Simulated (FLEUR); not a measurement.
# Collinear magnetic orders of BaMnO3 with FLEUR, part 2 of 2

Wanted: the moments of BaMnO3 and the energy of each order that was tried.

FLEUR MaX-R8.1; PBE with U = 4 eV on Mn d; all-electron FLAPW, Dirac cores, scalar-relativistic bands.

So far. Step 2 (Order 1, typed as ferro ++): After 24 cycles the largest moment stands at 2.97 μB.

## (3) Start 2: antiferro +-

An opposed order shows whether neighbours prefer unlike signs.

inp.xml reads:

```
<?xml version="1.0" encoding="UTF-8" standalone="no"?>
<fleurInput fleurInputVersion="0.39">
   <comment>
      BaMnO3
   </comment>
   <calculationSetup>
      <cutoffs Kmax="4.4" Gmax="13.2" GmaxXC="13.2" numbands="0"/>
      <scfLoop itmax="120" minDistance="0.0001" maxIterBroyd="15" imix="Anderson" alpha="0.05" precondParam="0.0" spinf="2.0" sdNocoIR="T"/>
      <coreElectrons ctail="T" frcor="F" kcrel="0" coretail_lmax="0"/>
      <xcFunctional name="pbe" relativisticCorrections="F"/>
      <magnetism jspins="2"/>
      <soc l_soc="F" theta="0.0" phi="0.0" spav="F"/>
      <expertModes spex="0" secvar="F"/>
      <geometryOptimization l_f="F" forcealpha="1.0" forcemix="BFGS" epsdisp="0.00001" epsforce="0.00001"/>
      <ldaU l_linMix="F" mixParam="0.05" spinf="1.0"/>
   </calculationSetup>
   <cell>
      <bzIntegration valenceElectrons="86.0" mode="hist" fermiSmearingEnergy="0.00183747">
         <kPointListSelection listName="default-1"/>
         <xi:include xmlns:xi="http://www.w3.org/2001/XInclude" href="kpts.xml"> </xi:include>
      </bzIntegration>
      <xi:include xmlns:xi="http://www.w3.org/2001/XInclude" href="sym.xml"> </xi:include>
      <bulkLattice scale="1.0">
         <bravaisMatrix>
            <row-1>   10.7697381567078594     0.0000000000000000     0.0000000000000000</row-1>
            <row-2>   -5.3848690783539297     9.3268668358006810     0.0000000000000000</row-2>
            <row-3>    0.0000000000000000     0.0000000000000000     9.0986533447240792</row-3>
         </bravaisMatrix>
      </bulkLattice>
   </cell>
   <atomSpecies>
      <species name="Barium (Ba)" element="Ba" atomicNumber="56">
         <mtSphere radius="2.8" gridPoints="925" logIncrement="0.014"/>
         <atomicCutoffs lmax="10" lnonsphr="8"/>
         <electronConfig flipSpins="F">
            <coreConfig>(1s1/2) (2s1/2) (2p1/2) (2p3/2) (3s1/2) (3p1/2) (3p3/2) (4s1/2) (3d3/2) (3d5/2) (4p1/2) (4p3/2) (4d3/2) (4d5/2)</coreConfig>
            <valenceConfig>(5s1/2) (5p1/2) (5p3/2) (6s1/2)</valenceConfig>
         </electronConfig>
         <energyParameters s="6" p="6" d="5" f="4"/>
         <lo type="SCLO" l="0" n="5" eDeriv="0"/>
         <lo type="SCLO" l="1" n="5" eDeriv="0"/>
      </species>
      <species name="Manganese 4.501" element="Mn" atomicNumber="25">
         <mtSphere radius="2.24" gridPoints="741" logIncrement="0.016"/>
         <atomicCutoffs lmax="8" lnonsphr="6"/>
         <electronConfig flipSpins="F">
            <coreConfig>(1s1/2) (2s1/2) (2p1/2) (2p3/2)</coreConfig>
            <valenceConfig>(3s1/2) (3p1/2) (3p3/2) (4s1/2) (3d3/2) (3d5/2)</valenceConfig>
            <stateOccupation state="(3d3/2)" spinUp="1.7505" spinDown="0.2495"/>
            <stateOccupation state="(3d5/2)" spinUp="3.0" spinDown="0.0"/>
         </electronConfig>
         <energyParameters s="4" p="4" d="3" f="4"/>
         <ldaU l="2" U="4.0" J="0.0" l_amf="F"/>
         <lo type="SCLO" l="0" n="3" eDeriv="0"/>
         <lo type="SCLO" l="1" n="3" eDeriv="0"/>
      </species>
      <species name="Manganese -4.501" element="Mn" atomicNumber="25">
         <mtSphere radius="2.24" gridPoints="741" logIncrement="0.016"/>
         <atomicCutoffs lmax="8" lnonsphr="6"/>
         <electronConfig flipSpins="F">
            <coreConfig>(1s1/2) (2s1/2) (2p1/2) (2p3/2)</coreConfig>
            <valenceConfig>(3s1/2) (3p1/2) (3p3/2) (4s1/2) (3d3/2) (3d5/2)</valenceConfig>
            <stateOccupation state="(3d3/2)" spinUp="0.2495" spinDown="1.7505"/>
            <stateOccupation state="(3d5/2)" spinUp="0.0" spinDown="3.0"/>
         </electronConfig>
         <energyParameters s="4" p="4" d="3" f="4"/>
         <ldaU l="2" U="4.0" J="0.0" l_amf="F"/>
         <lo type="SCLO" l="0" n="3" eDeriv="0"/>
         <lo type="SCLO" l="1" n="3" eDeriv="0"/>
      </species>
      <species name="Oxygen (O)" element="O" atomicNumber="8">
         <mtSphere radius="1.27" gridPoints="421" logIncrement="0.025"/>
         <atomicCutoffs lmax="6" lnonsphr="4"/>
         <electronConfig flipSpins="F">
            <coreConfig>(1s1/2)</coreConfig>
            <valenceConfig>(2s1/2) (2p1/2) (2p3/2)</valenceConfig>
            <stateOccupation state="(2p1/2)" spinUp="0.666667" spinDown="0.666667"/>
            <stateOccupation state="(2p3/2)" spinUp="1.333333" spinDown="1.333333"/>
         </electronConfig>
         <energyParameters s="2" p="2" d="3" f="4"/>
      </species>
   </atomSpecies>
   <atomGroups>
      <atomGroup species="Barium (Ba)">
         <relPos label="                   1">1.000/3.000 -1.000/3.000 -1.000/4.000</relPos>
         <relPos label="                   2">-1.000/3.000 1.000/3.000 1.000/4.000</relPos>
         <force calculate="T" relaxXYZ="TTT"/>
      </atomGroup>
      <atomGroup species="Manganese 4.501">
         <relPos label="                   3">.0000000000 .0000000000 .0000000000</relPos>
         <force calculate="T" relaxXYZ="TTT"/>
      </atomGroup>
      <atomGroup species="Manganese -4.501">
         <relPos label="                   4">.0000000000 .0000000000 1.000/2.000</relPos>
         <force calculate="T" relaxXYZ="TTT"/>
      </atomGroup>
      <atomGroup species="Oxygen (O)">
         <relPos label="                   5">.1495000000 .2990000000 1.000/4.000</relPos>
         <relPos label="                   6">-.1495000000 .1495000000 -1.000/4.000</relPos>
         <relPos label="                   7">-.2990000000 -.1495000000 1.000/4.000</relPos>
         <relPos label="                   8">-.1495000000 -.2990000000 -1.000/4.000</relPos>
         <relPos label="                   9">.1495000000 -.1495000000 1.000/4.000</relPos>
         <relPos label="                  10">.2990000000 .1495000000 -1.000/4.000</relPos>
         <force calculate="T" relaxXYZ="TTT"/>
      </atomGroup>
   </atomGroups>
   <output dos="F" band="F" slice="F">
      <bandDOS minEnergy="-.5*Htr" maxEnergy="0.5*Htr" sigma="0.015" storeEVData="T"/>
      <plotting iplot="0" polar="F">
         <plot TwoD="T" vec1="  1.0  0.0  0.0" vec2="  0.0  1.0  0.0" vec3="  0.0  0.0  1.0" zero="  0.0  0.0  0.0" file="plot"/>
      </plotting>
      <moessbauerParams electricFieldGradient="F" isomerShift="F" coreHyperfine="F" valenceHyperfine="F"/>
   </output>
</fleurInput>
```

crystal.txt reads:

```
BaMnO3
&input film=F cartesian=F /
5.69910000000  0.00000000000  0.00000000000
-2.84955000000  4.93556537870  0.00000000000
0.00000000000  0.00000000000  4.81480000000
1.8897261246
1.0 1.0 1.0

10
56 0.33333333333  0.66666666667  0.75000000000
56 0.66666666667  0.33333333333  0.25000000000
25 0.00000000000  0.00000000000  0.00000000000 : 4.501
25 0.00000000000  0.00000000000  0.50000000000 : -4.501
8 0.14950000000  0.29900000000  0.25000000000
8 0.85050000000  0.14950000000  0.75000000000
8 0.70100000000  0.85050000000  0.25000000000
8 0.85050000000  0.70100000000  0.75000000000
8 0.14950000000  0.85050000000  0.25000000000
8 0.29900000000  0.14950000000  0.75000000000

&kpt div1=6 div2=6 div3=6 gamma=T /
```

Started as:

```console
OMP_NUM_THREADS=1 inpgen -f crystal.txt > inpgen.log  # inp.xml is then edited as shown
OMP_NUM_THREADS=1 mpirun -n 4 fleur_MPI > fleur.log
```

What it wrote:

```text
[banner, memory and clock lines left out]
Welcome to FLEUR        (www.flapw.de)
      MaX-Release 8.1          (www.max-centre.eu)

 ========== k-point set info ==========
 Selected k-point list: default-1
 k-point list type: mesh
 0 x 0 x 0
 Number of k points: 36

 ------------Calculation Setup---------------------------
 Number of PE/node        :            4
 Number of OMP-threads    :            1
 k-points in parallel     :            4
 pe's per k-point         :            1
 No of k-point loops      :            9
 Eigenvalue solver        :       lapack
 Number of basis functions:         1392
 Approximate size of matrices (H+S) per k-point:         0.029 GB
 no density matrix found ... skipping LDA+U
 Reset of history
 Iteration:     1   Distance:      28.87372199 me/bohr^3
 Iteration:     2   Distance:      25.14714487 me/bohr^3
 Iteration:     3   Distance:      20.36340672 me/bohr^3
 Iteration:     4   Distance:      13.45014179 me/bohr^3
 Iteration:     5   Distance:      14.50768489 me/bohr^3
 Iteration:     6   Distance:       5.90097650 me/bohr^3
 Iteration:     7   Distance:       3.76936951 me/bohr^3
 Iteration:     8   Distance:       3.27317725 me/bohr^3
 Iteration:     9   Distance:       2.78603721 me/bohr^3
 Iteration:    10   Distance:       0.77093184 me/bohr^3
 Iteration:    11   Distance:       0.95756979 me/bohr^3
 Iteration:    12   Distance:       0.52827766 me/bohr^3
 Iteration:    13   Distance:       0.40038134 me/bohr^3
 Iteration:    14   Distance:       0.07399893 me/bohr^3
 Iteration:    15   Distance:       0.05590857 me/bohr^3
 Iteration:    16   Distance:       0.01010544 me/bohr^3
 Iteration:    17   Distance:       0.00832979 me/bohr^3
 Iteration:    18   Distance:       0.00499595 me/bohr^3
 Iteration:    19   Distance:       0.00361663 me/bohr^3
 Iteration:    20   Distance:       0.00173857 me/bohr^3
 Iteration:    21   Distance:       0.00062335 me/bohr^3
 Iteration:    22   Distance:       0.00035161 me/bohr^3
 Iteration:    23   Distance:       0.00009226 me/bohr^3

 ********************************************************************
 Run finished successfully
 Stop message:
   all done
 ********************************************************************

--- out.xml (last complete iteration) ---
<iteration numberForCurrentRun="   23" overallNumber="   23">
         [... left out ...]
         <bandgap value="2.5612209506" units="eV"/>
         <sumValenceSingleParticleEnergies value="-14.5783758637" units="Htr"/>
         <FermiEnergy value="0.4422948817" units="Htr"/>
         <valenceDensity>
            <mtCharges spin="1">
               <mtCharge atomType="1" total="3.8409270" s="0.9851607" p="2.7321302" d="0.0945874" f="0.0245661"/>
               <mtCharge atomType="2" total="8.3519491" s="1.1722952" p="3.2533785" d="3.8317018" f="0.0705557"/>
               <mtCharge atomType="3" total="5.4684421" s="1.1561364" p="3.2347964" d="0.9764521" f="0.0738290"/>
               <mtCharge atomType="4" total="1.9839667" s="0.6282642" p="1.3534710" d="0.0019912" f="0.0002042"/>
            </mtCharges>
            <mtCharges spin="2">
               <mtCharge atomType="1" total="3.8409270" s="0.9851607" p="2.7321302" d="0.0945874" f="0.0245661"/>
               <mtCharge atomType="2" total="5.4684421" s="1.1561364" p="3.2347964" d="0.9764521" f="0.0738290"/>
               <mtCharge atomType="3" total="8.3519491" s="1.1722952" p="3.2533785" d="3.8317018" f="0.0705557"/>
               <mtCharge atomType="4" total="1.9839667" s="0.6282642" p="1.3534710" d="0.0019912" f="0.0002042"/>
            </mtCharges>
            <spinDependentCharge spin="1" total="43.0000000" interstitial="9.5939544" mtSpheres="33.4060456"/>
            <spinDependentCharge spin="2" total="43.0000000" interstitial="9.5939544" mtSpheres="33.4060456"/>
            <totalCharge value="86.0000000000"/>
         </valenceDensity>
         [... left out ...]
         <magneticMomentsInMTSpheres units="muBohr">
            <globalMagMoment atomType="1" vec="0.00000   0.00000   0.00000"/>
            <localMagMoment atomType="1" vec="0.00000   0.00000   0.00000"/>
            <globalMagMoment atomType="2" vec="0.00000   0.00000   2.88351"/>
            <localMagMoment atomType="2" vec="0.00000   0.00000   2.88351"/>
            <globalMagMoment atomType="3" vec="0.00000   0.00000  -2.88351"/>
            <localMagMoment atomType="3" vec="0.00000   0.00000  -2.88351"/>
            <globalMagMoment atomType="4" vec="0.00000   0.00000   0.00000"/>
            <localMagMoment atomType="4" vec="0.00000   0.00000   0.00000"/>
         </magneticMomentsInMTSpheres>
         [... left out ...]
         <totalEnergy value="   -19047.6479265068" units="Htr">
            <sumOfEigenvalues value="   -11537.5826440695">
               <coreElectrons value="-11523.0042682058"/>
               <valenceElectrons value="-14.5783758637"/>
            </sumOfEigenvalues>
            <densityCoulombPotentialIntegral value="-30992.3715991331"/>
            <densityEffectivePotentialIntegral value="-31712.3457222726"/>
            <chargeDenXCDenIntegral value="-552.7790222423"/>
            <FockExchangeEnergyValence value="0.0000000000"/>
            <FockExchangeEnergyCore value="0.0000000000"/>
         [... left out ...]
            <dftUCorrection value="-0.5046453821"/>
            <tkbTimesEntropy value="0.0000000000"/>
            <freeEnergy value="-19047.6479265068"/>
            <extrapolationTo0K value="-19047.6479265068"/>
         </totalEnergy>
         [... left out ...]
         <ldaUDensityMatrixConvergence>
            <distance spin="1" distance="0.000006"/>
            <distance spin="2" distance="0.000006"/>
         </ldaUDensityMatrixConvergence>
         <densityConvergence units="me/bohr^3">
            <chargeDensity spin="1" distance="0.0000497776"/>
            <chargeDensity spin="2" distance="0.0000497795"/>
            <overallChargeDensity distance="0.0000922564"/>
            <spinDensity distance="0.0000374217"/>
         </densityConvergence>
      </iteration>
```

Run time: 5.6 min. Hardware: 4 MPI ranks of Intel Xeon Platinum 8488C (Sapphire Rapids), shared host; peak memory 0.73 GiB.

Spin moment in the muffin-tin sphere by atom:

```tsv
atom	spin moment in the muffin-tin sphere (μB)
Ba1	0.00
Ba2	0.00
Mn3	2.88
Mn4	-2.88
O5	0.00
O6	0.00
O7	0.00
O8	0.00
O9	0.00
O10	0.00
```

Numbers from this step:

- free energy: -518312.9048 eV
- program's band gap on this mesh (in a metal only a level spacing): 2.561 eV
- magnetization: 0 μB
- final state: antiferromagnetic

It lies 107 meV a seeded atom under the first start, and its largest moment is 2.88 μB against 2.97 μB.

## (4) Order 3, typed as no spin polarisation

A spinless run shows what the cell costs with no moments; under a U that can hold a penalty on part-filled orbitals beside the lost exchange.

inp.xml, as its differences from that of step 3:

```diff
@@ -10,3 +10,3 @@
       <xcFunctional name="pbe" relativisticCorrections="F"/>
-      <magnetism jspins="2"/>
+      <magnetism jspins="1"/>
       <soc l_soc="F" theta="0.0" phi="0.0" spav="F"/>
@@ -42,3 +42,3 @@
       </species>
-      <species name="Manganese 4.501" element="Mn" atomicNumber="25">
+      <species name="Manganese (Mn)" element="Mn" atomicNumber="25">
          <mtSphere radius="2.24" gridPoints="741" logIncrement="0.016"/>
@@ -48,18 +48,4 @@
             <valenceConfig>(3s1/2) (3p1/2) (3p3/2) (4s1/2) (3d3/2) (3d5/2)</valenceConfig>
-            <stateOccupation state="(3d3/2)" spinUp="1.7505" spinDown="0.2495"/>
-            <stateOccupation state="(3d5/2)" spinUp="3.0" spinDown="0.0"/>
-         </electronConfig>
-         <energyParameters s="4" p="4" d="3" f="4"/>
-         <ldaU l="2" U="4.0" J="0.0" l_amf="F"/>
-         <lo type="SCLO" l="0" n="3" eDeriv="0"/>
-         <lo type="SCLO" l="1" n="3" eDeriv="0"/>
-      </species>
-      <species name="Manganese -4.501" element="Mn" atomicNumber="25">
-         <mtSphere radius="2.24" gridPoints="741" logIncrement="0.016"/>
-         <atomicCutoffs lmax="8" lnonsphr="6"/>
-         <electronConfig flipSpins="F">
-            <coreConfig>(1s1/2) (2s1/2) (2p1/2) (2p3/2)</coreConfig>
-            <valenceConfig>(3s1/2) (3p1/2) (3p3/2) (4s1/2) (3d3/2) (3d5/2)</valenceConfig>
-            <stateOccupation state="(3d3/2)" spinUp="0.2495" spinDown="1.7505"/>
-            <stateOccupation state="(3d5/2)" spinUp="0.0" spinDown="3.0"/>
+            <stateOccupation state="(3d3/2)" spinUp="1.000000" spinDown="1.000000"/>
+            <stateOccupation state="(3d5/2)" spinUp="1.500000" spinDown="1.500000"/>
          </electronConfig>
@@ -88,7 +74,4 @@
       </atomGroup>
-      <atomGroup species="Manganese 4.501">
+      <atomGroup species="Manganese (Mn)">
          <relPos label="                   3">.0000000000 .0000000000 .0000000000</relPos>
-         <force calculate="T" relaxXYZ="TTT"/>
-      </atomGroup>
-      <atomGroup species="Manganese -4.501">
          <relPos label="                   4">.0000000000 .0000000000 1.000/2.000</relPos>
```

crystal.txt, as its differences from that of step 3:

```diff
@@ -11,4 +11,4 @@
 56 0.66666666667  0.33333333333  0.25000000000
-25 0.00000000000  0.00000000000  0.00000000000 : 4.501
-25 0.00000000000  0.00000000000  0.50000000000 : -4.501
+25 0.00000000000  0.00000000000  0.00000000000
+25 0.00000000000  0.00000000000  0.50000000000
 8 0.14950000000  0.29900000000  0.25000000000
```

What it wrote:

```text
[banner, memory and clock lines left out]
Welcome to FLEUR        (www.flapw.de)
      MaX-Release 8.1          (www.max-centre.eu)

 ========== k-point set info ==========
 Selected k-point list: default-1
 k-point list type: mesh
 6 x 6 x 6
 Number of k points: 28

 [... set-up left out ...]
 no density matrix found ... skipping LDA+U
 Reset of history
 Iteration:     1   Distance:      26.18227795 me/bohr^3
 Iteration:     2   Distance:      23.03730375 me/bohr^3
 Iteration:     3   Distance:      18.81191529 me/bohr^3
 Iteration:     4   Distance:      12.22820375 me/bohr^3
[...]
<sumOfEigenvalues value="   -11537.6389402728">
               <coreElectrons value="-11523.7088821341"/>
               <valenceElectrons value="-13.9300581387"/>
            </sumOfEigenvalues>
         [... left out ...]
            <freeEnergy value="-19047.4537355563"/>
            <extrapolationTo0K value="-19047.4527924705"/>
         </totalEnergy>
         [... left out ...]
         <ldaUDensityMatrixConvergence>
            <distance spin="1" distance="0.000003"/>
         </ldaUDensityMatrixConvergence>
         <densityConvergence units="me/bohr^3">
            <chargeDensity spin="1" distance="0.0000750450"/>
         </densityConvergence>
      </iteration>
```

Elapsed: 2.5 min, on 4 MPI ranks; peak memory 0.57 GiB.

Read from the output:

* free energy: -518307.6206 eV
* program's band gap on this mesh (in a metal only a level spacing): 0.008156 eV
* final state: non-magnetic (no spin polarisation)

It lies 2535 meV a seeded atom over the first start.

## (5) Ranking

Free energies are divided by the number of seeded atoms.

Orders:

```tsv
start	final state	typed order kept	energy over the lowest (meV a seeded atom)	largest sphere moment (μB)	net moment (μB a primitive cell)	mesh matched	CPU time (s)
ferro ++	ferromagnetic	yes	107.5	2.973	6	yes	1077
antiferro +-	antiferromagnetic	yes	0	2.884	0	yes	1353
no spin polarisation	non-magnetic	-	2642	0	0	yes	607.2
```

## (6) Outcome

| Quantity | Value |
| --- | --- |
| lowest state found | antiferromagnetic (typed antiferro +-) |
| largest site spin moment | 2.88 μB |
| next finished state | ferromagnetic, 107 meV a seeded atom higher |
| spinless run over the lowest (under a U no clean measure of the moments) | 2642 meV a seeded atom |

What this shows: The lowest state found is antiferromagnetic, reached from the start antiferro +-, with moments up to 2.88 μB. The next finished state costs 107 meV a seeded atom. Under a U a spinless run can be left with part-filled orbitals, which the U penalises, or fall into a low-spin state, so its energy is no clean measure of what the moments gain. This is the lowest of 3 finished starts, no proof of the ground state.

[Logs and program files are shortened in this print: banners, set-up blocks, solver, clock and traceback lines can be left out without a mark of their own.]

[Logs are printed without paths, hosts, clocks, repeated set-up lines and the standing remarks that a program may print on its own settings, such as how far it seeks lower states.]

[Hosts, paths, dates, database ids (printed as entryN), source tags and the programs' standing remarks are cut or masked in the printed files.]

[Where a cell is said to come from a database of computed structures, the database is the Materials Project.]
